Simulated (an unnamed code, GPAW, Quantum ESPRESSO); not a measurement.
## Angle-resolved view of monolayer VCl2O

How far below the vacuum do the levels of monolayer VCl2O lie, and where along the normal do they sit?

Method: DFT, LDA+U, plane-wave PAW, default files, scalar-relativistic, in the first sound run; inputs show where later runs differ, in the unnamed code, Quantum ESPRESSO 7.5 and GPAW 26.7.0.

### 1. Set-up

The structure is orthorhombic, space group Imm2 (No. 44). The conventional cell has a = 3.503 Å, b = 13.173 Å, c = 3.740 Å, α = 90.00°, β = 90.00°, γ = 90.00°. V has 2 O at 1.69 to 2.05 Å and 4 Cl at 2.42 Å nearest. Nearest to Cl lie 2 V at 2.42 Å. Nearest to O lie 2 V at 1.69 to 2.05 Å. Farther neighbours and most contacts between anions are not listed.

### 2. The crystal that the slab is cut from

The crystal itself, as given and without relaxation, is the reference for what the surface changes.

input.yaml reads:

```yaml
crystal:
  lattice:
    - [-1.7515300293, 6.5864091729, 1.8697850539]
    - [1.7515300293, -6.5864091729, 1.8697850539]
    - [1.7515300293, 6.5864091729, -1.8697850539]
  atoms:
    - { symbol: V, position: [0.93799675, 0.93799675, 0.0], spin: 2.0 }
    - { symbol: Cl, position: [0.12107825, 0.495453, 0.62562525] }
    - { symbol: Cl, position: [0.86982775, 0.495453, 0.37437475] }
    - { symbol: O, position: [0.486412, 0.486412, 0.0] }
magnetization:
  spin_polarized: true
kpoints:
  mp_grid: { grid: [10, 10, 10] }
scf:
  occupations: { method: fermi_dirac, width: 0.02 }
  n_extra_bands: 12
hamiltonian:
  xc: lda
  pseudopotentials: { kind: paw }
  hubbard: [{ species: V, l: d, u_eff: 3.25 }]
output:
  forces: true
  stress: true
  efg: { contact_densities: true }
  dos:
    projected: true
    de: 0.05
    e_range: [-30, 12]
    nscf_kmesh: { grid: [16, 16, 16] }
```

On the command line:

```sh
> dft run input.yaml --threads 4 --pin off --max-ram 12288MiB --backend cpu --events-out ev --progress --plain --runs-dir out
```

Numbers of over 12 decimals in the logs are rounded to 6 here.

Output:

```text
basis.fft_grid_basis auto: the FFT boxes are laid along the combinations [[1, 1, 0], [0, 1, 1], [0, 0, 1]] of the cell's own vectors, 3.740, 3.503 and 7.067 Å long. The dense box has 25×24×48 points. Along the cell's own vectors, as sized, it would have 48×48×48, 3.84 times as many. Of the 4 symmetry operations that the crystal satisfies within crystal.symmetry.tolerance (time reversal apart; of a slab, those that ke [...]
V: projections on atomic orbitals take those of the free atom [Ne] 3s2 3p6 3d3 4s2, of charge +0.00 (hamiltonian.pseudopotentials.projection_atoms); the dataset's partial waves leave at most 5.8e-7 of an orbital's norm unspanned inside its sphere
Cl: projections on atomic orbitals take those of the free atom [Ne] 3s2 3p5, of charge +0.00 (hamiltonian.pseudopotentials.projection_atoms); the dataset's partial waves leave at most 2.1e-7 of an orbital's norm unspanned inside its sphere
O: projections on atomic orbitals take those of the free atom [He] 2s2 2p4, of charge +0.00 (hamiltonian.pseudopotentials.projection_atoms); the dataset's partial waves leave at most 1.9e-8 of an orbital's norm unspanned inside its sphere
scf.n_extra_bands = 12 over 17 filled bands (N_el = 33.0): the run solves 29 bands
Engine: dft, x86_64-unknown-linux-gnu
Pseudopotentials: kind: paw
Pseudopotential: V, paw, valence charge 13, recommended cutoff 420 eV (normal), V.paw
Pseudopotential: Cl, paw, valence charge 7, recommended cutoff 420 eV (normal), Cl.paw
Pseudopotential: O, paw, valence charge 6, recommended cutoff 420 eV (normal), O.paw
Functional definition: SPW92
  exchange = slater_x
  correlation = pw_c
Crystal: 4 atoms, lattice volume = 86.282 Å³
Basis set: ecut = 420 eV, 1693 PW (Γ), FFT grids on a1+a2, a2+a3, a3
Bands: 29, of which v1, the nominal top of the filled ones, is band 17 counted from 1 (16 counted from 0)
Symmetry: 4 space group operations
Space group: Imm2 (ITA 44), of the structure as read, at distance tolerance 4.4e-5 Å
Magnetic group: BNS 44.229 (UNI 327), of the structure as read, at distance tolerance 4.4e-5 Å
k-points: 171 of 1000 (time reversal used)
Non-local potential: V, projectors of the file, l = 0: 3, l = 1: 2, l = 2: 3, l = 3: 1
Non-local potential: Cl, projectors of the file, l = 0: 2, l = 1: 2, l = 2: 2
Non-local potential: O, projectors of the file, l = 0: 2, l = 1: 2, l = 2: 1
PAW form: soft (Blöchl's): semilocal exchange-correlation on the pseudo side does not see the compensation charge
PAW frozen core: V, regenerated for the run's functional, and the local potential with it (the file was generated under x = pbe(κ = 0.804, μ = 0.219515), c = pbe(β = 0.066725))
PAW frozen core: Cl, regenerated for the run's functional, and the local potential with it (the file was generated under x = pbe(κ = 0.804, μ = 0.219515), c = pbe(β = 0.066725))
PAW frozen core: O, regenerated for the run's functional, and the local potential with it (the file was generated under x = pbe(κ = 0.804, μ = 0.219515), c = pbe(β = 0.066725))
PAW one-centre angular grid: V, 590 points (default); XC on 64 Gauss nodes
PAW one-centre angular grid: Cl, 110 points (default); XC on 64 Gauss nodes
PAW one-centre angular grid: O, 110 points (default); XC on 64 Gauss nodes
Initial density: superposition of atomic densities (chi_scale 0.1, normalization cell, long waves kept (reshape's long-wave potential 0.11 eV rms))
Starting moments: Σ|m| = 2 μB on 1 of 4 sites
Initial wavefunctions: pseudopotential atomic-orbital guess
Functional: x = slater, c = lda
SCF iter   1: F=—  HF=-5505.035198 eV  |F-HF|=—  |Δ(HF+E_count)|=         —  Δρ=4.96e-2 (↑4.96e-2 ↓4.26e-2)  dr2=1.02e1  dr2_m=4.09e-1  M=1.001 μB ∫|m|=2.718 μB  β_m=0.30  ethr=3.10e-3  ⟨swp⟩=6.1  Hψ=45802  notcnv=0  defer=63
preconditioner: auto → Resta (q_TF=auto, 2.324 Å⁻¹)  ε∞=3.3  [insulator: Δε(μ)=0.123 eV  Ē_g=13.237 eV  σ=0.020 eV  W_gap=0.91  n_scr=20 (ndim 8)  ℏωp=20.0 eV  f_vac=0.152  D(μ)=0.05/eV (n_scr^D=0)  ε∞_Penn≈3.3]
spin=Collinear: Resta preconditioning applied to the charge; magnetization (m = ρ↑ − ρ↓) channel mixes plain (no charge-response kernel on spin).
SCF iter   2: F=—  HF=-5504.541345 eV  |F-HF|=—  |Δ(HF+E_count)|=   4.94e-1  Δρ=4.94e-2 (↑4.94e-2 ↓2.25e-2)  dr2=2.33e0  dr2_m=5.44e-1  M=1.000 μB ∫|m|=1.848 μB  β_m=0.30  ethr=3.10e-3  ⟨swp⟩=2.9  Hψ=20117  notcnv=0  defer=2634
SCF iter   3: F=—  HF=-5504.460799 eV  |F-HF|=—  |Δ(HF+E_count)|=   8.05e-2  Δρ=2.46e-2 (↑2.46e-2 ↓1.40e-2)  dr2=3.14e-1  dr2_m=2.10e-1  M=1.000 μB ∫|m|=1.987 μB  β_m=0.30  ethr=3.10e-3  ⟨swp⟩=2.3  Hψ=14316  notcnv=0  defer=2607
SCF iter   4: F=—  HF=-5504.511862 eV  |F-HF|=—  |Δ(HF+E_count)|=   5.11e-2  Δρ=1.33e-2 (↑1.33e-2 ↓1.18e-2)  dr2=9.15e-2  dr2_m=1.02e-1  M=1.000 μB ∫|m|=1.982 μB  β_m=1.00  ethr=9.53e-4  ⟨swp⟩=2.6  Hψ=18411  notcnv=0  defer=2706
SCF iter   5: F=—  HF=-5504.581023 eV  |F-HF|=—  |Δ(HF+E_count)|=   6.92e-2  Δρ=3.43e-3 (↑3.43e-3 ↓1.89e-3)  dr2=1.25e-2  dr2_m=2.92e-3  M=1.000 μB ∫|m|=1.902 μB  β_m=0.30  ethr=2.77e-4  ⟨swp⟩=2.5  Hψ=12828  notcnv=0  defer=2706
SCF iter   6: F=—  HF=-5504.612814 eV  |F-HF|=—  |Δ(HF+E_count)|=   3.18e-2  Δρ=2.84e-3 (↑1.21e-3 ↓2.84e-3)  dr2=5.22e-3  dr2_m=2.55e-3  M=1.000 μB ∫|m|=1.871 μB  β_m=0.30  ethr=3.78e-5  ⟨swp⟩=2.1  Hψ=13007  notcnv=0  defer=2706
Mixer restart at iter 6: flushing history
spin-set hold released at iteration 6 (site moments contracting): the magnetisation degrees of freedom join the quasi-Newton model from the next iteration; the mixer history was flushed
SCF iter   7: F=—  HF=-5504.630781 eV  |F-HF|=—  |Δ(HF+E_count)|=   1.80e-2  Δρ=3.57e-3 (↑3.57e-3 ↓1.65e-3)  dr2=4.59e-3  dr2_m=5.21e-3  M=1.000 μB ∫|m|=1.808 μB  β_m=0.65  ethr=1.58e-5  ⟨swp⟩=2.1  Hψ=13601  notcnv=0  defer=2716
SCF iter   8: F=—  HF=-5504.651684 eV  |F-HF|=—  |Δ(HF+E_count)|=   2.09e-2  Δρ=3.22e-3 (↑1.15e-3 ↓3.22e-3)  dr2=4.79e-3  dr2_m=3.49e-3  M=1.000 μB ∫|m|=1.745 μB  β_m=0.82  ethr=1.39e-5  ⟨swp⟩=2.0  Hψ=14452  notcnv=0  defer=2719
SCF iter   9: F=—  HF=-5504.661851 eV  |F-HF|=—  |Δ(HF+E_count)|=   1.02e-2  Δρ=2.49e-3 (↑2.49e-3 ↓7.26e-4)  dr2=3.03e-3  dr2_m=2.01e-3  M=1.000 μB ∫|m|=1.602 μB  β_m=0.91  ethr=1.39e-5  ⟨swp⟩=2.3  Hψ=13798  notcnv=0  defer=2729
SCF iter  10: F=—  HF=-5504.663068 eV  |F-HF|=—  |Δ(HF+E_count)|=   1.22e-3  Δρ=6.29e-4 (↑5.36e-4 ↓6.29e-4)  dr2=6.71e-4  dr2_m=1.55e-4  M=1.000 μB ∫|m|=1.549 μB  β_m=0.80  ethr=9.18e-6  ⟨swp⟩=2.4  Hψ=12986  notcnv=0  defer=2729
SCF iter  11: F=—  HF=-5504.663075 eV  |F-HF|=—  |Δ(HF+E_count)|=   7.05e-6  Δρ=2.91e-4 (↑2.91e-4 ↓1.11e-4)  dr2=4.86e-5  dr2_m=2.78e-5  M=1.000 μB ∫|m|=1.533 μB  β_m=0.85  ethr=2.03e-6  ⟨swp⟩=2.1  Hψ=13225  notcnv=0  defer=2730
SCF iter  12: F=—  HF=-5504.663100 eV  |F-HF|=—  |Δ(HF+E_count)|=   2.45e-5  Δρ=9.02e-5 (↑9.02e-5 ↓4.85e-5)  dr2=9.35e-6  dr2_m=2.10e-6  M=1.000 μB ∫|m|=1.524 μB  β_m=0.91  ethr=1.47e-7  ⟨swp⟩=2.4  Hψ=12350  notcnv=0  defer=2730
SCF iter  13: F=—  HF=-5504.663101 eV  |F-HF|=—  |Δ(HF+E_count)|=   1.07e-6  Δρ=1.71e-5 (↑1.71e-5 ↓1.09e-5)  dr2=3.10e-7  dr2_m=7.06e-8  M=1.000 μB ∫|m|=1.523 μB  β_m=0.89  ethr=2.83e-8  ⟨swp⟩=2.2  Hψ=12057  notcnv=0  defer=2730
iter 14 met the thresholds in force, and the SCF goes on: an eigenvalue changes by 0.78 meV, over its tolerance of 0.50 meV (output.eigenvalues, Limitations)
SCF iter  14: F=-5504.663101 eV  HF=-5504.663101 eV  |F-HF|=1.69e-8  |Δ(HF+E_count)|=   4.39e-8  Δρ=2.85e-6 (↑2.85e-6 ↓2.75e-6)  dr2=2.33e-8  dr2_m=1.71e-9  M=1.000 μB ∫|m|=1.523 μB  β_m=0.94  ethr=3.03e-10  ⟨swp⟩=10.5  Hψ=53517  notcnv=0
SCF iter  15: F=-5504.663101 eV  HF=-5504.663101 eV  |F-HF|=7.91e-11  |Δ(HF+E_count)|=   1.59e-9  Δρ=5.01e-7 (↑5.01e-7 ↓2.36e-7)  dr2=1.66e-10  dr2_m=8.37e-11  M=1.000 μB ∫|m|=1.523 μB  ethr=7.06e-11  ⟨swp⟩=2.0  Hψ=23178  notcnv=0
SCF 1 converged in 15 iterations: F = -5504.663101 eV  dr2 = 1.66e-10
  greatest PAW one-centre occupation: 1.000 electrons in one spin orbital (limit 2), on the V atom at site 0 (counted from 0), in its partial waves of l = 0
NSCF: frozen V_eff on 621 k-points
SCF converged after 15 iterations
an eigenvalue changed by more than its tolerance at an iteration that met the thresholds in force, so the SCF went on 1 time: the last check found none over its tolerance
Magnetization: 1.0000 μB (17.0000 up, 16.0000 down)
Absolute magnetization: 1.5226 μB (∫|ρ↑−ρ↓|, with the PAW one-centre terms)
Spin contamination: 0.0400 ħ² per cell (⟨S²⟩ above its minimum at these occupations)
Per-site moments (μB) at R_I (Å): [(0.812658, 0.696602), (-0.033248, 0.997919), (-0.033248, 0.997919), (-0.144897, 0.696602)]
Free energy (F): -5504.663101 eV
Harris-Foulkes:  -5504.663101 eV  (|F-HF|=7.91e-11)
Internal energy: -5504.663101 eV  (E = F + TS)
E sigma→0 (E₀):  -5504.663101 eV
Fermi energy:    2.775157 eV
--- Per-component energies (eV) ---
  E_band       = -412.039385
  E_kinetic    = 824.038803
  E_local      = -3486.635967  (includes V_loc(G=0)·N_el)
  E_nonlocal   = 65.991600
  E_hartree    = 1453.571080
  E_xc         = -409.970187
  E_vxc        = -496.170884  (∫ρ·V_xc dr)
  E_hubbard    = 2.720620  (on-site DFT+U / exact-exchange correction)
  E_vhub       = 0.016288  (the Hubbard potential's part of the band-sum identity)
  E_paw        = -2455.895866  (= ΣΔE_a)
  E_vpaw       = -226.424153  (= ΣTr[D̂ρ^β])
  E_aug_tail   = 0.002937  (compensation charges beyond the density's cutoff)
  E_ewald      = -1499.310177
  E_core_change = 0.824055  (= ΣΔE_core)
  E_smearing   = -0.000000  (= −TS)
  E_closure    = 0.000000  (closes the sum)
  Σ components = -5504.663101   (vs F -5504.663101, Δ=0.00e0)
--- Forces (eV/Å), atoms counted from 1 ---
  atom   1  V      0.00000000     0.00000000    -1.14493647
  atom   2  Cl     0.00000000    -0.61288556    -0.01132342
  atom   3  Cl     0.00000000     0.61288556    -0.01132342
  atom   4  O      0.00000000     0.00000000     1.16758708
  max |Σ_I F_I| component: 3.79e-6 eV/Å
--- Stress (GPa, compression-positive) ---
       -5.458911       0.000000       0.000000
        0.000000      -4.702640       0.000000
        0.000000       0.000000      -9.825016
  P = ⅓ Tr σ = -6.6622 GPa (-66.622 kbar)
--- PAW observables at the nuclei: V_zz in 10²¹ V/m², potentials from the cell's mean, atoms counted from 1 ---
  atom   1  V  V_zz =    -4.327738   η = 0.1881   by run symmetry: allowed
            electrostatic potential = -2682.635457 V   contact ρ = 65596.050392 e/Å³   contact ρ_s (e/Å³): all electrons -0.621479, valence +1.444565
  atom   2  Cl V_zz =   -12.798684   η = 0.3310   by run symmetry: allowed
            electrostatic potential = -1772.911907 V   contact ρ = 23906.895555 e/Å³   contact ρ_s (e/Å³): all electrons -0.058521, valence -0.082923
  atom   3  Cl V_zz =   -12.798684   η = 0.3310   by run symmetry: allowed
            electrostatic potential = -1772.911907 V   contact ρ = 23906.895555 e/Å³   contact ρ_s (e/Å³): all electrons -0.058521, valence -0.082923
  atom   4  O  V_zz =    -0.401116   η = 0.3607   by run symmetry: allowed
            electrostatic potential = -617.595700 V   contact ρ = 2127.577066 e/Å³   contact ρ_s (e/Å³): all electrons -0.187948, valence -0.484264
--- Band table (eV; the first three rows and the last of 342) ---
  k-point 0 ↑: bands = [... 13 lower, 1.0632, 1.3915, 1.5002, 1.8269, 3.6930, 4.0612, 5.1417, 5.2565, ... 8 higher]
  k-point 1 ↑: bands = [... 13 lower, 1.0714, 1.5060, 1.5846, 1.7766, 3.7070, 4.0306, 5.1681, 5.2142, ... 8 higher]
  k-point 2 ↑: bands = [... 13 lower, 1.1005, 1.5088, 1.5797, 1.7955, 3.7883, 3.9514, 5.0851, 5.2694, ... 8 higher]
  k-point 170 ↓: bands = [... 13 lower, 1.3558, 1.3926, 1.6390, 4.6429, 4.9448, 5.0331, 6.0494, 6.1826, ... 8 higher]
Occupation matrices written to <dir>
```

Elapsed: 44 s, on 4 threads of AMD EPYC 9R14 (Zen 4), shared host; peak memory 2 GiB.

Numbers from this step:

| Property | Result |
| --- | --- |
| free energy | -5504.6631 eV |
| Fermi energy | 2.775 eV |
| magnetization | 1.0000 μB |
| absolute magnetization | 1.523 μB |
| site moments | 0.8127, -0.03325, -0.03325, -0.1449 μB |
| symmetry operations | 4 |
| pressure | -6.662 GPa |
| gap on the k-mesh | 1.671 eV |
| zero of energy | valence-band maximum |
| share of occupied states in no projected shell | 0.0049 of the occupied states in the window |

The DOS has structure finer than the step of the table below, so its rows give means over 1 eV, whole bins alone (the curve runs from -18.2 to 12.0 eV). Peaks (eV: height): total -13.1: 11.7, -3.0: 8.56, -0.5: 7.96, -0.3: 8.92; Cl 3p -3.0: 4.28, -2.2: 4.03, -0.9: 4.64, -0.3: 6.63; O 2p -4.9: 1.08, -3.0: 2.67, -2.0: 1.90, -0.3: 1.56; V 3d -0.5: 2.22, 2.1: 1.39, 3.3: 4.84, 4.0: 4.83; Cl 3s -13.5: 5.17, -13.1: 11.3.

* holds the states left over by the projection beside any projected weight of its own. Table of DOS by E, zero at the valence-band maximum; means over each step; 7 of 8 lines; values in states/eV/cell:

| E (eV) | total | Cl 3p | O 2p | V 3d | Cl 3s | V 4s | V 4p* |
| --- | --- | --- | --- | --- | --- | --- | --- |
| -17 | 0.263 | 9.4e-4 | 7.6e-5 | 0.0219 | 0.00210 | 0.0308 | 0.00154 |
| -16 | 1.73 | 0.00713 | 0.00102 | 0.0854 | 0.00708 | 0.104 | 0.0246 |
| -15 | 0.00530 | 6.8e-6 | 0 | 6.4e-5 | 0 | 2.7e-5 | 1.1e-4 |
| -14 | 0.292 | 0.00117 | 6.2e-4 | 0.00871 | 0.242 | 0.0315 | 2.3e-4 |
| -13 | 3.71 | 0.0160 | 0.00978 | 0.0838 | 3.47 | 0.0965 | 0.00673 |
| -12 | 0 | 0 | 0 | 0 | 0 | 0 | 0 |
| -11 | 0 | 0 | 0 | 0 | 0 | 0 | 0 |
| -10 | 0 | 0 | 0 | 0 | 0 | 0 | 0 |
| -9 | 0 | 0 | 0 | 0 | 0 | 0 | 0 |
| -8 | 0 | 0 | 0 | 0 | 0 | 0 | 0 |
| -7 | 0 | 0 | 0 | 0 | 0 | 0 | 0 |
| -6 | 0 | 0 | 0 | 0 | 0 | 0 | 0 |
| -5 | 0.592 | 0.0259 | 0.386 | 0.144 | 0.00182 | 0.0244 | 0.00455 |
| -4 | 1.33 | 0.432 | 0.508 | 0.313 | 0.0115 | 0.0429 | 0.0176 |
| -3 | 4.86 | 2.30 | 1.53 | 0.819 | 0.0439 | 0.0899 | 0.0591 |
| -2 | 4.73 | 2.62 | 1.19 | 0.809 | 0.0286 | 0.0250 | 0.0532 |
| -1 | 4.20 | 3.10 | 0.544 | 0.502 | 0.0106 | 0.0127 | 0.0282 |
| 0 | 3.29 | 2.20 | 0.504 | 0.555 | 0.00177 | 0.00635 | 0.0146 |
| 1 | 0 | 0 | 0 | 0 | 0 | 0 | 0 |
| 2 | 0.884 | 0.0976 | 0.146 | 0.627 | 0.00161 | 8.0e-4 | 0.0100 |
| 3 | 3.55 | 0.403 | 0.456 | 2.58 | 0.0250 | 0.00769 | 0.0656 |
| 4 | 3.33 | 0.372 | 0.284 | 2.52 | 0.0311 | 0.0199 | 0.0702 |
| 5 | 0.921 | 0.143 | 0.149 | 0.502 | 0.0182 | 0.0515 | 0.0435 |
| 6 | 0.321 | 0.0501 | 0.0526 | 0.165 | 0.00774 | 0.0259 | 0.0182 |
| 7 | 0.0779 | 0.00201 | 7.5e-4 | 0.00285 | 0.00607 | 0.0376 | 0.0215 |
| 8 | 0.518 | 0.0104 | 0.00800 | 0.0114 | 0.0159 | 0.135 | 0.320 |
| 9 | 2.25 | 0.0217 | 0.0168 | 0.0284 | 0.0159 | 0.191 | 1.96 |
| 10 | 2.94 | 0.0381 | 0.0230 | 0.0412 | 0.0147 | 0.284 | 2.50 |
| 11 | 3.30 | 0.0312 | 0.0212 | 0.0346 | 0.0105 | 0.167 | 3.02 |

Recipe: projected DOS times atomic cross section and asymmetry factor (linear light, 0° from the polarisation), occupied states only, Fermi edge at 300 K, a Lorentzian width of 0.05 eV growing by 0.05 eV per eV of binding energy, and a resolution of 0.6 eV. Curves are cut 10 eV under the photon energy, above any shell that the free atom's threshold puts out of reach, or at the lower edge of the window: 11.2 eV at 21.2 eV, 18.2 eV at 60 eV, 18.2 eV at 900 eV, 18.2 eV at 1486.7 eV and 18.2 eV at 9251.7 eV. Matrix elements of the solid and inelastic losses aren't modelled, nor non-dipole terms, which matter above 3 keV.

Share of each shell in the spectrum's area (%), by photon energy:

| shell | 21.2 eV | 60 eV | 900 eV | 1486.7 eV | 9251.7 eV |
| --- | --- | --- | --- | --- | --- |
| V 4s | 0.0 | 0.2 | 0.9 | 1.2 | 2.6 |
| V 3d | 6.0 | 29.1 | 5.3 | 2.8 | 0.1 |
| Cl 3s | 0.0 | 9.0 | 36.9 | 47.9 | 78.4 |
| Cl 3p | 73.0 | 13.5 | 37.6 | 29.9 | 6.1 |
| O 2s | 0.0 | 8.4 | 16.6 | 16.7 | 12.6 |
| O 2p | 20.9 | 39.8 | 2.7 | 1.5 | 0.1 |

This run is spin-polarised, with a net moment of 1.00 μB a cell.

[end of part 1 of 9]

[Logs are printed without paths, hosts, clocks, repeated set-up lines and the standing remarks that a program may print on its own settings, such as how far it seeks lower states.]

[Hosts, paths, dates, database ids (printed as entryN), source tags and the programs' standing remarks are cut or masked in the printed files.]

[Maps of the electrostatic potential energy from the unnamed code leave out the sawtooth potential of an applied field or a dipole correction, so their vacuum need not be flat; work functions include it.]
